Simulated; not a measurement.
## Angle-resolved view of the (110) face of bcc K (4-atom slab)

Aim: the bands that angle-resolved photoemission would see on the (110) face of bcc K (4-atom slab), and the vacuum level.

Program: an electronic-structure code. Level of theory: DFT, PBE, plane-wave PAW, default files, scalar-relativistic. Results are calculated unless marked as measured.

The database entry behind the starting cell lists a temperature near 5 K, so it need not match the best structure at ambient conditions.

### Step 1. The structure

Symmetry: Im-3m, No. 229, cubic system. The conventional cell has a = 5.225 Å, b = 5.225 Å, c = 5.225 Å, α = 90.00°, β = 90.00°, γ = 90.00°. K has 8 K at 4.52 Å nearest.

### Step 2. The crystal that the slab is cut from

The crystal itself, as given and without relaxation, is the reference for what the surface changes.

Contents of input.yaml:

```yaml
crystal:
  lattice:
    - [-2.6125, 2.6125, 2.6125]
    - [2.6125, -2.6125, 2.6125]
    - [2.6125, 2.6125, -2.6125]
  atoms:
    - { symbol: K, position: [0.0, 0.0, 0.0] }
kpoints:
  mp_grid: { grid: [12, 12, 12] }
scf:
  occupations: { method: fermi_dirac, width: 0.05 }
  n_extra_bands: 12
hamiltonian:
  xc: pbe
  pseudopotentials: { kind: paw }
output:
  forces: true
  stress: true
  efg: { contact_densities: true }
  dos:
    projected: true
    de: 0.05
    e_range: [-30, 12]
    nscf_kmesh: { grid: [16, 16, 16] }
```

The run is started by

```bash
$ dft run input.yaml --threads 2 --pin off --max-ram 4096MiB --backend cpu --events-out ev --progress --plain --runs-dir out
```

Numbers of over 12 decimals in the logs are rounded to 6 here.

Log:

```text
scf.n_extra_bands = 12 over 5 filled bands (N_el = 9.0): the run solves 17 bands
Engine: dft, aarch64-unknown-linux-gnu
Pseudopotentials: kind: paw
Pseudopotential: K, paw, valence charge 9, recommended cutoff 420 eV (normal), K.paw
Functional definition: PBE
  parameter kappa = 0.804
  parameter beta = 0.066725
  exchange = pbe_x(kappa = kappa, mu = beta*pi^2/3)
  correlation = pbe_c(beta = beta)
Crystal: 1 atoms, lattice volume = 71.323 Å³
Basis set: ecut = 420 eV, 1433 PW (Γ), exchange–correlation on 64×64×64 points (8 copies of the dense FFT grid, shifted against one another)
Bands: 17, of which v1, the nominal top of the filled ones, is band 5 counted from 1 (4 counted from 0)
Symmetry: 48 space group operations
Space group: Im-3m (ITA 229), of the structure as read, at distance tolerance 4.1e-5 Å
k-points: 72 of 1728
Non-local potential: K, projectors of the file, l = 0: 3, l = 1: 2, l = 2: 2
PAW form: soft (Blöchl's): semilocal exchange-correlation on the pseudo side does not see the compensation charge
PAW one-centre angular grid: K, 110 points (default); XC on 64 Gauss nodes
Initial density: superposition of atomic densities (neutral atoms: chi_scale 0, normalization atom), corrected by the library's trained network
Initial wavefunctions: pseudopotential atomic-orbital guess
Functional: x = pbe(κ = 0.804, μ = 0.219515), c = pbe(β = 0.066725)
SCF iter   1: F=—  HF=-1537.785303 eV  |F-HF|=—  |Δ(HF+E_count)|=         —  Δρ=2.83e-4  dr2=3.03e-5  ethr=1.77e-3  ⟨swp⟩=5.7  Hψ=7332  notcnv=0  defer=75
preconditioner: auto → Kerker (q_TF=auto, 1.932 Å⁻¹)  [metal: Δε(μ)=0.067 eV  Ē_g=7.714 eV  σ=0.050 eV  W_gap=0.32  n_scr=12 (ndim 8)  ℏωp=4.4 eV  f_vac=0.000  D(μ)=0.93/eV (n_scr^D=0)]
SCF iter   2: F=—  HF=-1537.785430 eV  |F-HF|=—  |Δ(HF+E_count)|=   1.27e-4  Δρ=2.37e-4  dr2=4.02e-5  ethr=3.37e-7  ⟨swp⟩=2.3  Hψ=2201  notcnv=0  defer=192
SCF iter   3: F=—  HF=-1537.785485 eV  |F-HF|=—  |Δ(HF+E_count)|=   5.54e-5  Δρ=8.66e-5  dr2=6.55e-6  ethr=3.37e-7  ⟨swp⟩=2.0  Hψ=1154  notcnv=0  defer=192
SCF iter   4: F=—  HF=-1537.785501 eV  |F-HF|=—  |Δ(HF+E_count)|=   1.57e-5  Δρ=3.42e-5  dr2=7.19e-7  ethr=7.28e-8  ⟨swp⟩=2.0  Hψ=1158  notcnv=0  defer=192
iter 5 did not close the SCF: its close was put off for the readings that it lacked (scf_convergence_deferred on its scf_iter line)
SCF iter   5: F=-1537.785501 eV  HF=-1537.785501 eV  |F-HF|=2.16e-8  |Δ(HF+E_count)|=   2.08e-7  Δρ=9.05e-6  dr2=6.58e-8  ethr=7.98e-9  ⟨swp⟩=1.5  Hψ=933  notcnv=0  defer=192
SCF iter   6: F=-1537.785501 eV  HF=-1537.785501 eV  |F-HF|=1.29e-9  |Δ(HF+E_count)|=   3.25e-8  Δρ=1.15e-6  dr2=1.23e-9  ethr=7.31e-10  ⟨swp⟩=6.0  Hψ=5800  notcnv=0
SCF 1 converged in 6 iterations: F = -1537.785501 eV  dr2 = 1.23e-9
  greatest PAW one-centre occupation: 0.988 electrons in one spin orbital (limit 2), on the K atom at site 0 (counted from 0), in its partial waves of l = 0
NSCF: frozen V_eff on 145 k-points
SCF converged after 6 iterations
Free energy (F): -1537.785501 eV
Harris-Foulkes:  -1537.785501 eV  (|F-HF|=1.29e-9)
Internal energy: -1537.778222 eV  (E = F + TS)
E sigma→0 (E₀):  -1537.781862 eV
Entropy (-TS):   -0.007279 eV (-7.279 meV/atom)
Fermi energy:    1.877340 eV
--- Per-component energies (eV) ---
  E_band       = -141.590977
  E_kinetic    = 252.297586
  E_local      = -747.511066  (includes V_loc(G=0)·N_el)
  E_nonlocal   = 12.951919
  E_hartree    = 266.347563
  E_xc         = -133.817525
  E_vxc        = -163.118712  (∫ρ·V_xc dr)
  E_paw        = -781.855557  (= ΣΔE_a)
  E_vpaw       = -28.906251  (= ΣTr[D̂ρ^β])
  E_aug_tail   = -0.000003  (compensation charges beyond the density's cutoff)
  E_ewald      = -406.191138
  E_smearing   = -0.007279  (= −TS)
  E_closure    = 0.000000  (closes the sum)
  Σ components = -1537.785501   (vs F -1537.785501, Δ=0.00e0)
--- Forces (eV/Å), atoms counted from 1 ---
  atom   1  K     -0.00000000     0.00000000     0.00000000
  max |Σ_I F_I| component: 2.16e-32 eV/Å
--- Stress (GPa, compression-positive) ---
        0.129938       0.000000      -0.000000
       -0.000000       0.129938      -0.000000
       -0.000000       0.000000       0.129938
  P = ⅓ Tr σ = 0.1299 GPa (1.299 kbar)
--- PAW observables at the nuclei: V_zz in 10²¹ V/m², potentials from the cell's mean, atoms counted from 1 ---
  atom   1  K  V_zz =    -0.000000   η = 0.0000   by run symmetry: forbidden
            electrostatic potential = -2058.326294 V   contact ρ = 34771.243098 e/Å³
--- Band table (eV; the first three rows and the last of 72) ---
  k-point 0: bands = [... 1 lower, -13.6708, -13.6708, -13.6708, -0.3121, 6.2014, 6.2014, 6.2014, 7.1169, ... 8 higher]
  k-point 1: bands = [... 1 lower, -13.6760, -13.6725, -13.6708, -0.2235, 6.0728, 6.0875, 6.2721, 6.9603, ... 8 higher]
  k-point 2: bands = [... 1 lower, -13.6899, -13.6772, -13.6708, 0.0380, 5.5716, 5.8205, 6.4819, 6.8722, ... 8 higher]
  k-point 71: bands = [... 1 lower, -13.7251, -13.7251, -13.7251, 3.5444, 3.5444, 5.4432, 5.4432, 5.4432, ... 8 higher]
```

Elapsed: 4.4 s, on 2 threads of Arm Neoverse V1, shared host; peak memory 0.36 GiB.

This step gave:

- free energy: -1537.7855 eV
- energy at zero smearing: -1537.7819 eV
- smearing term TS: 0.007279 eV
- Fermi energy: 1.877 eV
- symmetry operations: 48
- pressure: 0.1299 GPa
- zero of energy: Fermi level
- share of occupied states in no projected shell: 0.0043 of the occupied states in the window
- DOS at the Fermi level: 0.7668 states/eV/cell

The DOS has structure finer than the step of the table below, so its rows give means over 1 eV, whole bins alone (the curve runs from -17.1 to 10.9 eV). Peaks (eV: height): total -15.6: 46.5, 6.6: 6.96; K 4s -15.6: 0.120, 0.4: 0.788, 6.6: 0.106; K 4p* 5.6: 4.95, 6.6: 6.86, 7.3: 3.62, 9.7: 3.98; K 3p -15.6: 46.4.

* holds the states left over by the projection beside any projected weight of its own. The DOS by E, zero at the Fermi level; means over each step; values in states/eV/cell:

| E (eV) | total | K 4s | K 4p* | K 3p |
| --- | --- | --- | --- | --- |
| -16 | 5.49 | 0.0122 | 0 | 5.48 |
| -15 | 0.506 | 1.1e-4 | 0 | 0.505 |
| -14 | 0 | 0 | 0 | 0 |
| -13 | 0 | 0 | 0 | 0 |
| -12 | 0 | 0 | 0 | 0 |
| -11 | 0 | 0 | 0 | 0 |
| -10 | 0 | 0 | 0 | 0 |
| -9 | 0 | 0 | 0 | 0 |
| -8 | 0 | 0 | 0 | 0 |
| -7 | 0 | 0 | 0 | 0 |
| -6 | 0 | 0 | 0 | 0 |
| -5 | 0 | 0 | 0 | 0 |
| -4 | 0 | 0 | 0 | 0 |
| -3 | 0 | 0 | 0 | 0 |
| -2 | 0.156 | 0.154 | 0.00185 | 0 |
| -1 | 0.487 | 0.474 | 0.0129 | 0 |
| 0 | 0.790 | 0.688 | 0.103 | 0 |
| 1 | 1.19 | 0.361 | 0.827 | 0 |
| 2 | 1.34 | 0.0804 | 1.26 | 0 |
| 3 | 1.73 | 0.0692 | 1.66 | 0 |
| 4 | 1.53 | 0.0430 | 1.48 | 0 |
| 5 | 2.78 | 0.0279 | 2.75 | 0 |
| 6 | 2.34 | 0.0282 | 2.31 | 0 |
| 7 | 3.74 | 0.0286 | 3.71 | 0 |
| 8 | 1.67 | 0.00164 | 1.67 | 0 |
| 9 | 0.786 | 4.2e-5 | 0.786 | 0 |
| 10 | 2.39 | 0.00167 | 2.39 | 0 |

Simulated valence spectra by photon energy, shown to 13 eV, since a deeper line would dwarf them at some energies; the 100 % can be that line's tail at the edge; this run's widths, added to any smearing of the DOS itself: Gaussian 0.3 eV, Lorentzian 0.05 eV plus 0.03 an eV of depth. Table of intensity by binding energy, zero at the Fermi level; values in % of the maximum within 13 eV:

| binding energy (eV) | 21.2 eV | 60 eV | 600 eV | 1486.7 eV | 8047.8 eV |
| --- | --- | --- | --- | --- | --- |
| -1.0 | 0.662 | 3.18 | 2.90 | 3.15 | 1.23 |
| -0.5 | 1.76 | 4.40 | 3.65 | 4.37 | 2.36 |
| 0.0 | 56.3 | 57.0 | 33.0 | 57.3 | 56.1 |
| 0.5 | 95.1 | 94.4 | 53.8 | 95.6 | 95.7 |
| 1.0 | 75.8 | 76.1 | 43.7 | 77.2 | 76.9 |
| 1.5 | 54.0 | 55.4 | 32.3 | 56.2 | 55.2 |
| 2.0 | 25.2 | 28.0 | 17.2 | 28.4 | 26.3 |
| 2.5 | 2.01 | 6.02 | 5.16 | 5.98 | 2.95 |
| 3.0 | 0.642 | 5.04 | 4.76 | 4.97 | 1.64 |
| 3.5 | 0.358 | 5.14 | 4.98 | 5.06 | 1.44 |
| 4.0 | 0.233 | 5.44 | 5.34 | 5.35 | 1.41 |
| 4.5 | 0.166 | 5.86 | 5.79 | 5.76 | 1.45 |
| 5.0 | 0.124 | 6.37 | 6.31 | 6.26 | 1.53 |
| 5.5 | 0.0969 | 6.97 | 6.93 | 6.85 | 1.64 |
| 6.0 | 0.0777 | 7.69 | 7.66 | 7.56 | 1.79 |
| 6.5 | 0.0638 | 8.54 | 8.51 | 8.39 | 1.97 |
| 7.0 | 0.0533 | 9.54 | 9.52 | 9.38 | 2.18 |
| 7.5 | 0.0453 | 10.7 | 10.7 | 10.6 | 2.45 |
| 8.0 | 0.0389 | 12.2 | 12.2 | 12.0 | 2.77 |
| 8.5 | 0.0338 | 14.0 | 13.9 | 13.7 | 3.16 |
| 9.0 | 0.0297 | 16.1 | 16.1 | 15.9 | 3.65 |
| 9.5 | 0.0262 | 18.9 | 18.9 | 18.6 | 4.26 |
| 10.0 | 0.0234 | 22.4 | 22.4 | 22.0 | 5.05 |
| 10.5 | 0.0210 | 27.0 | 27.0 | 26.5 | 6.08 |
| 11.0 | 0.0189 | 33.2 | 33.2 | 32.6 | 7.47 |
| 11.5 | - | 41.8 | 41.8 | 41.1 | 9.40 |
| 12.0 | - | 54.2 | 54.2 | 53.3 | 12.2 |
| 12.5 | - | 73.1 | 73.1 | 71.9 | 16.4 |

Recipe: projected DOS times atomic cross section and asymmetry factor (unpolarised light, 60° from the beam), occupied states only, Fermi edge at 77 K, a Lorentzian width of 0.05 eV growing by 0.03 eV per eV of binding energy, and a resolution of 0.3 eV. Curves are cut 10 eV under the photon energy, above any shell that the free atom's threshold puts out of reach, or at the lower edge of the window: 11.2 eV at 21.2 eV, 17.1 eV at 60 eV, 17.1 eV at 600 eV, 17.1 eV at 1486.7 eV and 17.1 eV at 8047.8 eV. Matrix elements of the solid and inelastic losses aren't modelled, nor non-dipole terms, which matter above 3 keV.

How the area divides among the shells (%):

| shell | 21.2 eV | 60 eV | 600 eV | 1486.7 eV | 8047.8 eV |
| --- | --- | --- | --- | --- | --- |
| K 4s | 98.6 | 1.8 | 1.0 | 1.8 | 7.7 |
| K 3p | 0.0 | 98.2 | 99.0 | 98.2 | 92.2 |

Cross sections used, in Mb an electron:

| shell | 21.2 eV | 60 eV | 600 eV | 1486.7 eV | 8047.8 eV |
| --- | --- | --- | --- | --- | --- |
| K 4s | 0.052 | 0.018 | 5.4e-4 | 9.0e-5 | 1.6e-6 |
| K 3p | - | 0.18 | 0.0091 | 8.2e-4 | 3.4e-6 |

At the Fermi level the DOS is 0.77 states/eV a cell, and on the broadened curves K 4s holds 89 % of the total there.

### Step 3. Relaxing the atoms

System of this step: K. The cell holds 4 atoms: 4 K. Cell: a = 4.525 Å, b = 7.389 Å, c = 24.084 Å, α = 90.0°, β = 90.0°, γ = 144.7°. It derives from K. How the cell was made: stoichiometric; both faces alike. Regions: L1, 1 atom (1 K); L2, 1 atom (1 K); L3, 1 atom (1 K); rest, 1 atom (1 K). Vacuum lies along c.

The cut or typed positions aren't at rest, and spectra shift with geometry, so the relaxation comes first. 2 atoms are held to stand for the bulk.

Contents of input.yaml:

```yaml
crystal:
  lattice:
    - [4.5249827348, 0.0, 0.0]
    - [-6.033310313, 4.2661946353, 0.0]
    - [0.0, 0.0, 24.0838987951]
  atoms:
    - { symbol: K, position: [1.0, 1.0, 0.730110143] }
    - { symbol: K, position: [1.0, 0.5, 0.576703381] }
    - { symbol: K, position: [1.0, 1.0, 0.423296619] }
    - { symbol: K, position: [1.0, 0.5, 0.269889857] }
kpoints:
  mp_grid: { grid: [12, 12, 1] }
scf:
  occupations: { method: fermi_dirac, width: 0.05 }
  n_extra_bands: 8
hamiltonian:
  xc: pbe
  pseudopotentials: { kind: paw }
output:
  forces: true
  write_potential: true
  volumetric_format: []
relax:
  f_tol: 0.03
  max_steps: 45
  constraints: [{ sites: [1, 2] }]
```

Log:

```text
[...]
Crystal: 4 atoms, lattice volume = 464.927 Å³
Basis set: ecut = 420 eV, 9121 PW (Γ), exchange–correlation on 64×100×324 points (8 copies of the dense FFT grid, shifted against one another)
Bands: 26, of which v1, the nominal top of the filled ones, is band 18 counted from 1 (17 counted from 0)
Symmetry: 8 space group operations
[...]
k-points: 43 of 144
[...]
SCF iter   1: F=—  HF=-6150.892374 eV  |F-HF|=—  |Δ(HF+E_count)|=         —  Δρ=7.11e-4  dr2=1.24e-1  ethr=1.77e-3  ⟨swp⟩=8.7  Hψ=6308  notcnv=0  defer=5
[...]
SCF iter   6: F=-6150.885447 eV  HF=-6150.885447 eV  |F-HF|=1.35e-8  |Δ(HF+E_count)|=   4.54e-7  Δρ=4.24e-6  dr2=1.55e-7  ethr=6.25e-9  ⟨swp⟩=7.6  Hψ=6806  notcnv=0
SCF 1 converged in 6 iterations: F = -6150.885447 eV  dr2 = 1.55e-7
[...]
relax step   1: F+E_penalty+E_count = -6150.88544669 eV  Δ(F+E_penalty+E_count) = +0.000e0 eV  max|allowed force component| = 5.575e-3 eV/Å  Δτ_max = 0.0000 Å  (6 SCF iters, dr2 threshold 2.25e-5 eV, accepted)
[...]
iter 1 solved again at ethr=4.26e-10 eV; its pass at ethr=3.10e-3 eV (dr2=1.53e-7 eV) is discarded
[...]
SCF iter   2: F=-6150.885447 eV  HF=-6150.885447 eV  |F-HF|=9.29e-9  |Δ(HF+E_count)|=   4.52e-5  Δρ=2.38e-6  dr2=4.24e-8  ethr=2.78e-10  ⟨swp⟩=6.0  Hψ=6358  notcnv=0
SCF 2 converged in 2 iterations: F = -6150.885447 eV  dr2 = 4.24e-8
relax step   2: F+E_penalty+E_count = -6150.88544671 eV  Δ(F+E_penalty+E_count) = -2.176e-8 eV  max|allowed force component| = 5.578e-3 eV/Å  Δτ_max = 0.0000 Å  (2 SCF iters, accepted)
NSCF: frozen V_eff on 43 k-points
the band table was solved once a step of the walk had ended and its energy, with any forces and stress, was formed, with the checks that follow a solve (6836 applications of the Hamiltonian). They found nothing against the state; the energy, forces and stress were not computed again (output.eigenvalues in the input reference)
WARN: The output density's exchange-correlation potential varies sharply where the density is thin. Do not read a vacuum level from v_tot or v_xc, or from such a field of the output density. On a cell that repeats whose density bears no net charge and no dipole along the vacuum's axis use v_es (v_loc + v_h of the components); under efield.dipole_correction with no amplitude use v_es + v_field, which holds any externa [...]
SCF converged after 2 iterations
Free energy (F): -6150.885447 eV
[...]
Internal energy: -6150.858319 eV  (E = F + TS)
E sigma→0 (E₀):  -6150.871883 eV
Entropy (-TS):   -0.027128 eV (-6.782 meV/atom)
Fermi energy:    0.295789 eV
[...]
--- Forces (eV/Å), atoms counted from 1 ---
  atom   1  K      0.00000000    -0.00000000     0.00557797
  atom   2  K      0.00000000     0.00000000     0.00811756
  atom   3  K     -0.00000000    -0.00000000    -0.00811756
  atom   4  K     -0.00000000     0.00000000    -0.00557797
  max |Σ_I F_I| component: 7.57e-29 eV/Å
--- Band table (eV; the first three rows and the last of 43) ---
  k-point 0: bands = [... 14 lower, -15.2499, -15.2499, -1.7671, -1.3935, -0.7705, 0.0209, 0.9287, 1.6001, ... 4 higher]
  k-point 1: bands = [... 14 lower, -15.2518, -15.2516, -1.7011, -1.3288, -0.7075, 0.0824, 0.9694, 1.6507, ... 4 higher]
  k-point 2: bands = [... 14 lower, -15.2554, -15.2533, -1.5055, -1.1373, -0.5211, 0.2637, 1.0908, 1.7959, ... 4 higher]
  k-point 42: bands = [... 14 lower, -15.2827, -15.2581, 0.8822, 1.0699, 1.2474, 1.2637, 1.6206, 1.7205, ... 4 higher]
--- Relaxed structure (2 steps of the walk, 2 accepted, 0 SCFs on fresh bases) ---
  F+E_penalty+E_count = -6150.88544671 eV   max|allowed force component| = 5.578e-3 eV/Å
  atoms:
    - { symbol: K, position: [1.0, 1.0, 0.730110143] }
    - { symbol: K, position: [1.0, 0.500000, 0.576703381] }
    - { symbol: K, position: [1.0, 1.0, 0.423297] }
    - { symbol: K, position: [1.0, 0.500000, 0.269889857] }
```

Elapsed: 21 s, on 2 threads; peak memory 0.85 GiB; 42 s of CPU time.

Hardly anything moved in the relaxation; the energy changed by under 0.2 meV an atom.

This step gave:

* free energy: -6150.8854 eV
* energy at zero smearing: -6150.8719 eV
* smearing term TS: 0.02713 eV
* Fermi energy: 0.2958 eV
* symmetry operations: 8
* work function, upper face: 2.404 eV
* work function, lower face: 2.404 eV

(Continued in part 2 of 2.)

[Logs are printed without paths, hosts, clocks, repeated set-up lines and the standing remarks that a program may print on its own settings, such as how far it seeks lower states.]

[Hosts, paths, dates, database ids (printed as entryN), source tags and the programs' standing remarks are cut or masked in the printed files.]

[Maps of the electrostatic potential energy from the program leave out the sawtooth potential of an applied field or a dipole correction, so their vacuum need not be flat; work functions include it.]
